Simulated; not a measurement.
# Angle-resolved view of the (001) face of hcp Mg (8-atom slab), part 2 of 2

Aim: the bands that angle-resolved photoemission would see on the (001) face of hcp Mg (8-atom slab), and the vacuum level.

What experiments report for this system:
- Work function, clean Mg(0001) work function: 3.84 eV (clean Mg surface, quoted literature value; literature value quoted for comparison; surface orientation of the measured sample not stated explicitly). Quoted in “O adsorption and incipient oxidation of the Mg(0001) surface”, 2003, arxiv:cond-mat/0307038.
- Relaxation, expansion of first interlayer distance relative to bulk spacing: 1.7 % (clean Mg(0001), quoted literature value; literature value quoted for comparison; temperature not stated). Quoted in “O adsorption and incipient oxidation of the Mg(0001) surface”, 2003, arxiv:cond-mat/0307038.

DFT, PBEsol, plane-wave PAW, scalar-relativistic; PAW set soft_1.

So far, work function, upper face (eV): step 2 (relaxing the atoms) 3.74.

**3. Layer-resolved bands, DOS and potential (continued)**

A(k,E), middle over k along the path and E. Zero: Fermi level.

Ten even steps from '_' (0.00 eV⁻¹) to '@' (1.29 eV⁻¹), each cell a mean:
```
::--------____________......__________--::__::..::..::----..
====..**==::__________________________....::....____::----==
--::**--..__..______________________..::::::..--====::....--
::::==::______....______________....____--::::..____..----::
..==++....________....______......____..__::::........==##::
%%%%....______________......________..__..--::::--++==..::%%
@@--..__..________________________________--..::::____..++%%
::....____..______..__________..________....==......--**++==
..::__..__..____..____......__________..____--==****++**==__
__::::....__::______..______....____::____..::--==##**..____
____--__..____....______________..::____....::----..________
____::::__..____..::..________....____....::::______________
______::......______..::::::..________....::..______________
______..::......____________________::__::::________________
________::::......________..____..::__::::__________________
__________::::..__::::..____::::..__::::..__________________
____________::::..____..::..______::::..____________________
____________..--::::__________::::::::______________________
________________--::----::--::::::..________________________
__________________::--::..::::--____________________________
______________________..::..________________________________
____________________________________________________________
```
Columns: k along the path (Å⁻¹) from 0 to 3.09; rows upwards: E (eV) from -7.7 to 2.65.

Peaks of A(k,E) at the labelled points: for each region the eleven nearest the zero at most, each over 6 % of that point's highest, and the highest may be left out; weight and spread sum the levels within three half widths or 0.3 eV, so near peaks share levels. Peaks of the spectral function, the first 40 of 86 rows:

```tsv
point	weight on	E (eV)	A (1/eV)	weight near the peak	rms spread of levels (eV)
K	total	-0.58	20	6	0.104
K	total	-0.36	20.09	6	0.104
K	total	-0.04	16.46	3	0.027
K	total	0.38	13.92	3	0.053
K	total	0.48	8.893	3	0.053
K	total	1.12	6.574	1	0
K	total	1.76	13.56	3	0.054
K	total	1.86	8.712	3	0.054
K	total	2.36	12.87	2	0
K	top	-0.58	0.433	0.236	0.088
K	top	-0.36	1.209	0.236	0.088
K	top	-0.04	1.527	0.298	0.029
K	top	0.38	3.826	0.769	0.048
K	top	1.12	1.271	0.195	0
K	top	1.76	1.649	0.405	0.057
K	top	1.86	1.385	0.405	0.057
K	top	2.36	1.95	0.303	0
K	middle	-0.58	4.332	0.716	0.043
K	middle	-0.04	3.597	0.671	0.027
K	middle	0.38	0.33	0.073	0.056
K	middle	0.48	0.358	0.073	0.056
K	middle	1.12	1.102	0.17	0
K	middle	1.74	2.503	0.471	0.043
K	middle	2.36	0.608	0.09	0
Γ	total	-6.2	6.544	1	0
Γ	total	-5.68	6.486	1	0
Γ	total	-4.98	6.454	1	0
Γ	total	-4.18	6.422	1	0
Γ	total	-3.2	6.361	1	0
Γ	total	-2.08	6.295	1	0
Γ	total	-1.22	6.367	1	0
Γ	total	0.2	6.378	1	0
Γ	total	1.44	6.4	1	0
Γ	total	2.56	6.32	1	0
Γ	top	-6.2	0.876	0.135	0
Γ	top	-5.68	1.153	0.179	0
Γ	top	-4.98	1.197	0.186	0
Γ	top	-4.18	1.078	0.168	0
Γ	top	-3.2	0.946	0.148	0
Γ	top	-2.08	1.157	0.184	0
```

The DOS has structure finer than the step of the table below, so its rows give means over 0.25 eV, whole bins alone (the curve runs from -8.68 to 2.42 eV). Peaks (eV: height): total -4.075: 3.13, -2.475: 3.15, -1.575: 4.03, -0.475: 3.96, -0.075: 3.85, 0.725: 4.57, 1.725: 5.55; Mg 3s -5.675: 1.63, -4.475: 2.06, -4.075: 3.00, -3.175: 2.79, -2.475: 2.63, -2.075: 2.43, -1.675: 2.75; Mg 3p* -0.075: 2.64, 1.725: 4.49.

* holds the states left over by the projection beside any projected weight of its own. DOS against E, zero at the Fermi level; means over each step; values in states/eV/cell:

```tsv
E (eV)	total	Mg 3s	Mg 3p*
-7.50	0	0	0
-7.25	9.1e-4	9.1e-4	0
-7.00	0.0496	0.0495	4.7e-5
-6.75	0.343	0.342	4.3e-4
-6.50	0.673	0.671	0.00126
-6.25	0.871	0.868	0.00261
-6.00	1.04	1.04	0.00439
-5.75	1.41	1.40	0.00860
-5.50	1.21	1.20	0.0103
-5.25	1.66	1.64	0.0192
-5.00	1.77	1.74	0.0257
-4.75	1.76	1.72	0.0361
-4.50	1.94	1.89	0.0497
-4.25	1.82	1.76	0.0636
-4.00	2.80	2.68	0.119
-3.75	2.02	1.91	0.110
-3.50	1.88	1.75	0.134
-3.25	2.88	2.63	0.250
-3.00	2.80	2.49	0.308
-2.75	2.56	2.21	0.353
-2.50	2.88	2.41	0.469
-2.25	2.55	2.03	0.522
-2.00	2.90	2.19	0.711
-1.75	3.36	2.36	1.000
-1.50	3.77	2.49	1.28
-1.25	3.19	1.73	1.46
-1.00	3.32	1.42	1.90
-0.75	3.56	1.29	2.27
-0.50	3.87	1.41	2.46
-0.25	3.22	0.976	2.25
0.00	3.69	1.24	2.45
0.25	3.49	1.14	2.35
0.50	2.84	0.879	1.96
0.75	4.36	1.49	2.87
1.00	4.27	1.13	3.14
1.25	3.82	0.691	3.13
1.50	4.08	0.711	3.37
1.75	5.20	1.02	4.19
2.00	3.58	0.707	2.87
2.25	4.08	0.541	3.54
```

Sums over each group's atoms; a table of it gives point samples, which can step over narrow peaks. DOS of the group against E, zero at the Fermi level; values in states/eV:

```tsv
E (eV)	other layers: Mg 3s	layer 1: Mg 3s	layer 2: Mg 3s	layer 3: Mg 3s
-8	0	0	0	0
-7	0.0369	8.9e-4	0.00460	0.00889
-6	0.678	0.0684	0.175	0.132
-5	1.09	0.158	0.234	0.250
-4	1.76	0.367	0.302	0.397
-3	1.49	0.307	0.310	0.330
-2	1.45	0.285	0.262	0.281
-1	0.860	0.206	0.191	0.164
0	0.813	0.179	0.132	0.144
1	0.727	0.146	0.135	0.139
2	0.421	0.0892	0.103	0.0934
```

This run's widths, added to any smearing of the DOS itself: Gaussian 0.15 eV, Lorentzian 0.2 eV. Table of intensity by binding energy, zero at the Fermi level; values in % of the maximum within 13 eV:

```tsv
binding energy (eV)	21.2 eV	60 eV	150 eV	1486.7 eV	9251.7 eV
-1.0	2.06	2.21	2.16	1.89	1.79
-0.5	4.34	4.83	4.63	3.80	3.57
0.0	33.2	39.3	36.8	27.1	24.8
0.5	68.3	78.4	74.5	57.5	53.1
1.0	73.0	81.2	78.0	64.5	60.4
1.5	97.2	98.4	98.0	95.1	92.1
2.0	85.8	80.7	82.8	89.0	87.9
2.5	91.1	86.9	88.6	94.4	92.9
3.0	90.4	80.8	84.9	97.5	97.2
3.5	72.8	65.4	68.4	79.0	78.9
4.0	85.4	73.8	78.6	94.5	95.1
4.5	66.2	56.5	60.5	73.6	74.2
5.0	59.0	46.7	52.1	67.5	68.7
5.5	45.2	35.4	39.8	51.8	52.7
6.0	34.7	24.5	29.1	41.4	42.6
6.5	20.6	12.7	16.3	25.6	26.8
7.0	4.76	2.99	3.77	5.95	6.23
7.5	1.59	1.21	1.38	1.85	1.89
8.0	1.01	0.803	0.893	1.14	1.16
8.5	0.728	0.598	0.655	0.815	0.825
```

Maxima picked by a test of local sharpness, so broad peaks and shoulders can be missing; peaks within 0.45 eV of a curve's cut are left out. Valence peaks, by row:

```tsv
photon energy (eV)	binding energy (eV)	height (% of the maximum within 13 eV)	main shell	its share (%)
21.2	5.65	46.31	Mg 3s	99.61
21.2	4.5	66.6	Mg 3s	99.03
21.2	4	86.63	Mg 3s	98.55
21.2	3.15	92.16	Mg 3s	96.89
21.2	2.5	91.73	Mg 3s	94.71
21.2	2.1	87.11	Mg 3s	92.1
21.2	1.6	100	Mg 3s	88.21
21.2	0.65	71.41	Mg 3s	69.48
60	4.5	56.96	Mg 3s	97.99
60	4	74.86	Mg 3s	97.01
60	3.2	82.31	Mg 3s	94.07
60	2.5	87.62	Mg 3s	90.13
60	1.55	100	Mg 3s	78.29
60	0.65	82.72	Mg 3s	53.01
150	5.6	40.24	Mg 3s	99.31
150	4.5	60.98	Mg 3s	98.45
150	4	79.71	Mg 3s	97.69
150	3.15	86.27	Mg 3s	95.13
150	2.5	89.27	Mg 3s	92.03
150	2.1	84.74	Mg 3s	88.08
150	1.55	100	Mg 3s	82.14
150	0.65	78.27	Mg 3s	59.15
1487	5.65	53.68	Mg 3s	99.91
1487	4.5	74.04	Mg 3s	99.77
1487	4	95.84	Mg 3s	99.65
1487	3.15	100	Mg 3s	99.25
1487	2.5	95.06	Mg 3s	98.66
1487	2.05	89.97	Mg 3s	97.89
1487	1.6	99.43	Mg 3s	96.88
1487	0.6	59.89	Mg 3s	90.34
9252	5.65	54.77	Mg 3s	99.98
9252	4.5	74.56	Mg 3s	99.96
9252	4	96.39	Mg 3s	99.94
9252	3.15	100	Mg 3s	99.87
9252	2.55	93.62	Mg 3s	99.77
9252	2.05	88.79	Mg 3s	99.63
9252	1.6	96.8	Mg 3s	99.45
9252	0.6	55.2	Mg 3s	98.2
```

The planar mean, electrostatic potential oscillates, so the rows of the table below give means over windows of 2.54 Å about each position, cut where the curve ends. Its maxima inside the range that stand out by 2 % of the span (Å: eV): 8.5: 0.929, 11.0: 0.841, 13.6: 0.835, 16.1: 1.03, 18.7: 0.835, 21.2: 0.841, 23.7: 0.929. Its minima: 7.2: -13.5, 9.7: -13.4, 12.2: -13.4, 14.8: -13.5, 17.5: -13.5, 20.0: -13.4, 22.5: -13.4, 25.1: -13.5.

From the Fermi level. The planar mean, electrostatic potential by z; means over each step:

```tsv
z (Å)	planar mean, electrostatic potential (eV)
1.27	3.74
3.81	3.67
6.35	-3.57
8.89	-4.66
11.43	-4.83
13.97	-4.84
16.51	-4.59
19.05	-4.82
21.59	-4.82
24.13	-4.63
26.67	1.000
29.21	3.73
31.75	3.74
```

Shapes are the site's partial DOS without matrix elements, which overweights lines from ligand s bands. The intensity, Mg L2,3 by emission energy less the core level's binding energy, zero at the Fermi level; read off at these points:

```tsv
emission energy less the core level's binding energy (eV)	intensity, Mg L2,3 (% of the unpolarised maximum)
-7.750	0.00909
-7.500	0.0650
-7.250	0.816
-7.000	4.82
-6.750	14.3
-6.500	25.8
-6.250	35.2
-6.000	43.8
-5.750	51.6
-5.500	55.4
-5.250	63.0
-5.000	69.5
-4.750	71.5
-4.500	73.9
-4.250	82.0
-4.000	91.6
-3.750	84.1
-3.500	82.7
-3.250	95.9
-3.075	99.9
-3.000	99.1
-2.750	94.6
-2.500	91.8
-2.250	88.6
-2.000	89.4
-1.750	94.5
-1.500	91.8
-1.250	74.9
-1.000	60.3
-0.750	54.8
-0.500	51.2
-0.250	40.3
0.000	22.3
0.250	5.97
0.500	0.581
0.750	0.0277
1.000	0.00931
```

Sums over each group's atoms; left-over states aren't shared out by site. Site centres, by row:

```tsv
group	element	shell	occupied states	centre of occupied part (eV)	centre up to the window's top (eV)
layer 1	Mg	3s	1.45	-2.921	-2.163
layer 2	Mg	3s	1.477	-3.245	-2.551
layer 3	Mg	3s	1.469	-3.274	-2.595
other layers	Mg	3s	7.323	-3.204	-2.501
```

Window up to 2.4 eV. Shell moments, by row:

```tsv
element	shell	occupied states an atom	centre of occupied part (eV)	rms width of occupied part (eV)	centre up to the window's top (eV)	rms width up to the window's top (eV)
Mg	3s	1.465	-3.183	1.683	-2.476	2.229
Mg	3p*	0.5338	-1.158	0.9607	0.4597	1.452
```

Table of broadened DOS, unweighted empty DOS by E, zero at the Fermi level; read off at these points:

```tsv
E (eV)	broadened DOS, unweighted empty DOS (states/eV/cell)
-0.93	3.1e-5
-0.82	2.3e-4
-0.72	0.00138
-0.62	0.00674
-0.53	0.0269
-0.42	0.0883
-0.33	0.239
-0.23	0.537
-0.12	1.01
-0.03	1.62
0.07	2.23
0.17	2.71
0.28	3.01
0.38	3.18
0.47	3.32
0.57	3.52
0.68	3.78
0.78	4.00
0.88	4.13
0.97	4.15
1.07	4.10
1.18	4.04
1.27	4.03
1.38	4.10
1.48	4.25
1.57	4.42
1.68	4.53
1.77	4.51
```

Recipe: projected DOS times atomic cross section and asymmetry factor (unpolarised light, 60° from the beam), occupied states only, Fermi edge at 77 K, a Lorentzian width of 0.2 eV growing by 0 eV per eV of binding energy, and a resolution of 0.15 eV. Each atom is damped by exp[−depth/(λ cos θ)], θ = 60° from the normal, λ from the universal curve. Curves are cut 10 eV under the photon energy, above any shell that the free atom's threshold puts out of reach, or at the lower edge of the window: 8.7 eV at 21.2 eV, 8.7 eV at 60 eV, 8.7 eV at 150 eV, 8.7 eV at 1486.7 eV and 8.7 eV at 9251.7 eV. A star in tables and legends marks shells that hold the states left over by the projection (26.7 % of the filled ones), a stand-in for orbitals that the files don't project on. Matrix elements of the solid and inelastic losses aren't modelled, nor non-dipole terms, which matter above 3 keV.

Share of each shell in the spectrum's area (%), by photon energy:

```tsv
shell	21.2 eV	60 eV	150 eV	1486.7 eV	9251.7 eV
Mg 3s	90.8	82.4	86.0	97.7	99.6
Mg 3p*	9.2	17.6	14.0	2.3	0.4
```

Regions along c: top from 23.8 to 29.1 Å, middle from 14.8 to 17.4 Å. The middle region lies between layers and holds no atom.

States with weight above 0.08 nearest the zero at K of the zone, within the window kept, -6.8 to 2.7 eV (levels that the program groups as degenerate share a row):

```tsv
E (eV)	weight, total	weight, top	weight, middle
-0.58	1.00	0.02	0.23
-0.57	2.00	0.03	0.46
-0.37	2.00	0.11	0.02
-0.37	1.00	0.07	0.01
-0.05	2.00	0.16	0.47
0.01	1.00	0.14	0.20
0.37	2.00	0.58	0.03
0.48	1.00	0.19	0.04
1.13	1.00	0.20	0.17
1.75	2.00	0.23	0.39
```

States with weight above 0.08 nearest the zero at Γ of the zone, within the window kept, -6.8 to 2.7 eV (levels that the program groups as degenerate share a row):

```tsv
E (eV)	weight, total	weight, top	weight, middle
-6.20	1.00	0.14	0.21
-5.68	1.00	0.18	0.04
-4.98	1.00	0.19	0.18
-4.18	1.00	0.17	0.07
-3.19	1.00	0.15	0.16
-2.09	1.00	0.18	0.08
-1.22	1.00	0.19	0.10
0.20	1.00	0.18	0.14
1.44	1.00	0.22	0.07
2.55	1.00	0.24	0.10
```

States with weight above 0.08 nearest the zero at M of the zone, within the window kept, -6.8 to 2.7 eV (levels that the program groups as degenerate share a row):

```tsv
E (eV)	weight, total	weight, top	weight, middle
-1.51	1.00	0.12	0.21
-1.49	1.00	0.11	0.22
-1.06	1.00	0.22	0.03
-1.03	1.00	0.21	0.03
-0.18	1.00	0.16	0.17
-0.12	1.00	0.15	0.19
0.51	1.00	0.17	0.07
0.61	1.00	0.16	0.06
1.44	1.00	0.15	0.15
1.53	1.00	0.14	0.18
```

The largest force component on a free atom is 0.009 eV/Å, so the atoms are at rest for these settings too. At the Fermi level the DOS is 3.88 states/eV a cell.

**4. Outcome**

| Property | Result |
| --- | --- |
| work function | 3.74 eV |

**Reading.** The Fermi level of the (001) face of hcp Mg (8-atom slab) lies 3.74 eV below the vacuum. These regions are too coarse for a count of the upper face's surface states. Against experiment, the work function is 3.74 eV here and 3.84 eV measured (quoted in “O adsorption and incipient oxidation of the Mg(0001) surface”, 2003, arxiv:cond-mat/0307038), 0.10 eV lower in the calculation. Small or evenly spaced maxima in the DOS and spectra can be ripples of the k-mesh or the slab's few quantum-well levels.

Wall times of the underlying runs (PBEsol, Mg, 8 atoms, k-mesh 12×12×1, cutoff 420 eV), all on 4 threads of Intel Xeon at 2.50GHz (Skylake/Cascade Lake), shared host:

| run | wall time |
| --- | --- |
| relaxation of atoms | 15 s |
| SCF, states at listed k-points and DOS | 20 s |

[Logs are printed without paths, hosts, clocks, repeated set-up lines and the standing remarks that a program may print on its own settings, such as how far it seeks lower states.]

[Hosts, paths, dates, database ids (printed as entryN), source tags and the programs' standing remarks are cut or masked in the printed files.]

[Maps of the electrostatic potential energy from the program leave out the sawtooth potential of an applied field or a dipole correction, so their vacuum need not be flat; work functions include it.]
